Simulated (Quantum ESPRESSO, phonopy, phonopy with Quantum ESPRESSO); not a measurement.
```
Grüneisen parameters and expansion of KBr (Fm-3m)
1.0
     0.00000    3.18494    3.18494
     3.18494    0.00000    3.18494
     3.18494    3.18494    0.00000
K Br
1 1
Direct
  0.00000 0.00000 0.00000
  0.50000 0.50000 0.50000
# method: DFT LDA, scalar-relativistic, plane waves, PseudoDojo norm-conserving pseudopotentials
# program: Quantum ESPRESSO 7.5, phonopy with Quantum ESPRESSO 4.10.0 / 7.5 and phonopy 4.10.0
# settings of one run: cutoff 72 Ry, 6×6×6 k-mesh, fixed occupations, 2×2×2 supercell, supercell k mesh 3×3×3, displacement 0.02 Å
# notes: The supercell is 7.6 Å across at its narrowest and was not tested against a larger one: only its own wavevectors are exact, and acoustic branches between them, with the entropy at low temperature, can be off.
# volume expansion coefficient at 300 K: 115.4 1e-6/K
# isothermal bulk modulus at 300 K: 16.79 GPa
# C_P at 300 K: 25.85 J/mol-atom/K
# Grüneisen parameter at 300 K: 1.592
# mean mode Grüneisen parameter at 300 K: 1.50
```

Measured cost of this study's runs, whether or not they are used above (LDA, KBr, cutoff 72 Ry), on shared hosts:

| program | run | atoms | k-mesh | supercell | hardware | runs | wall time |
| --- | --- | --- | --- | --- | --- | --- | --- |
| Quantum ESPRESSO's pw.x | SCF | 2 | 6×6×6 | – | 8 MPI ranks of Intel Xeon 6975P-C (Granite Rapids) | 7 | 3 to 4.1 s each |
| Quantum ESPRESSO's pw.x | cell relaxation | 2 | 6×6×6 | – | 8 MPI ranks of Intel Xeon 6975P-C (Granite Rapids) | 1 | 16 s |
| Quantum ESPRESSO's ph.x | phonons by linear response | 2 | 6×6×6 | – | 8 MPI ranks of Intel Xeon 6975P-C (Granite Rapids) | 6 | 28 to 42 s each |
| Quantum ESPRESSO's pw.x | SCF | 16 in the unit cell | 3×3×3 | 2×2×2 | 4 MPI ranks of Intel Xeon 6975P-C (Granite Rapids) | 7 | 2.2 to 3.1 min each |

Each time is that of one step. Some steps read the files of earlier runs, which need not all be listed here.

[Logs are printed without paths, hosts, clocks, repeated set-up lines and the standing remarks that a program may print on its own settings, such as how far it seeks lower states.]

[Hosts, paths, dates, database ids (printed as entryN), source tags and the programs' standing remarks are cut or masked in the printed files.]

[A step with changed settings may run another functional than the one named; its input shows which.]
